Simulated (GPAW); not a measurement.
CsBr (Pm-3m), treated twice.

The database entry behind the starting cell differs from later determinations by our own check (0.1 to 0.3 % short, probably kX units), so it need not match the best structure at ambient conditions.

```xyz
2
Lattice="4.2860 0.0000 0.0000 0.0000 4.2860 0.0000 0.0000 0.0000 4.2860" Properties=species:S:1:pos:R:3 pbc="T T T"
Cs    0.0000    0.0000    0.0000
Br    2.1430    2.1430    2.1430
```

The cell and positions come from the Crystallography Open Database and are kept as given unless a step says otherwise. Spin-orbit coupling is left out unless a run names it.

The first (GPAW, G0W0 on LDA, PAW, 4×4×4 mesh, 127 bands, screening to 80 eV, Godby-Needs plasmon pole) moved the gap on the mesh from 4.14 eV to 6.44 eV.

Question: What gap does the second give (GPAW, G0W0 on LDA, PAW, 4×4×4 mesh, 127 bands, screening to 80 eV, multipole)?

6.44 eV, that is −0.001 eV from the first. These two treatments agree here; that need not hold for other pole counts or grids.

These stock PAW sets were not made for GW; the filled d or f shell of Br lies in the frozen core, which bears on start and correction.

In the G0W0 run levels were corrected at 1 k point alone, so a gap called «on the mesh» is the least over those, and an edge elsewhere would be missed.

Measured cost of this study's runs, whether or not they are used above (GPAW, LDA, CsBr, 2 atoms, k-mesh 4×4×4, cutoff 450 eV), all on 4 MPI ranks of Arm Neoverse V2, shared host:

| run | bands | screening cutoff | frequencies | wall time |
| --- | --- | --- | --- | --- |
| states at fixed density | 137 | – | – | 15 s |
| G0W0 | 127 | 80 eV | plasmon pole | 20 s |
| G0W0 | 127 | 80 eV | – | 30 s |

Each time is that of one step. Some steps read the files of earlier runs, which need not all be listed here.

[Paths, hosts, dates, memory and timing lines, banners, echoed tables and standing remarks are left out of the program output.]

[Logs are printed without paths, hosts, clocks, repeated set-up lines and the standing remarks that a program may print on its own settings, such as how far it seeks lower states.]

[Runs of the session that timed out or met a known fault of the program may be left out.]

[Hosts, paths, dates, database ids (printed as entryN), source tags and the programs' standing remarks are cut or masked in the printed files.]
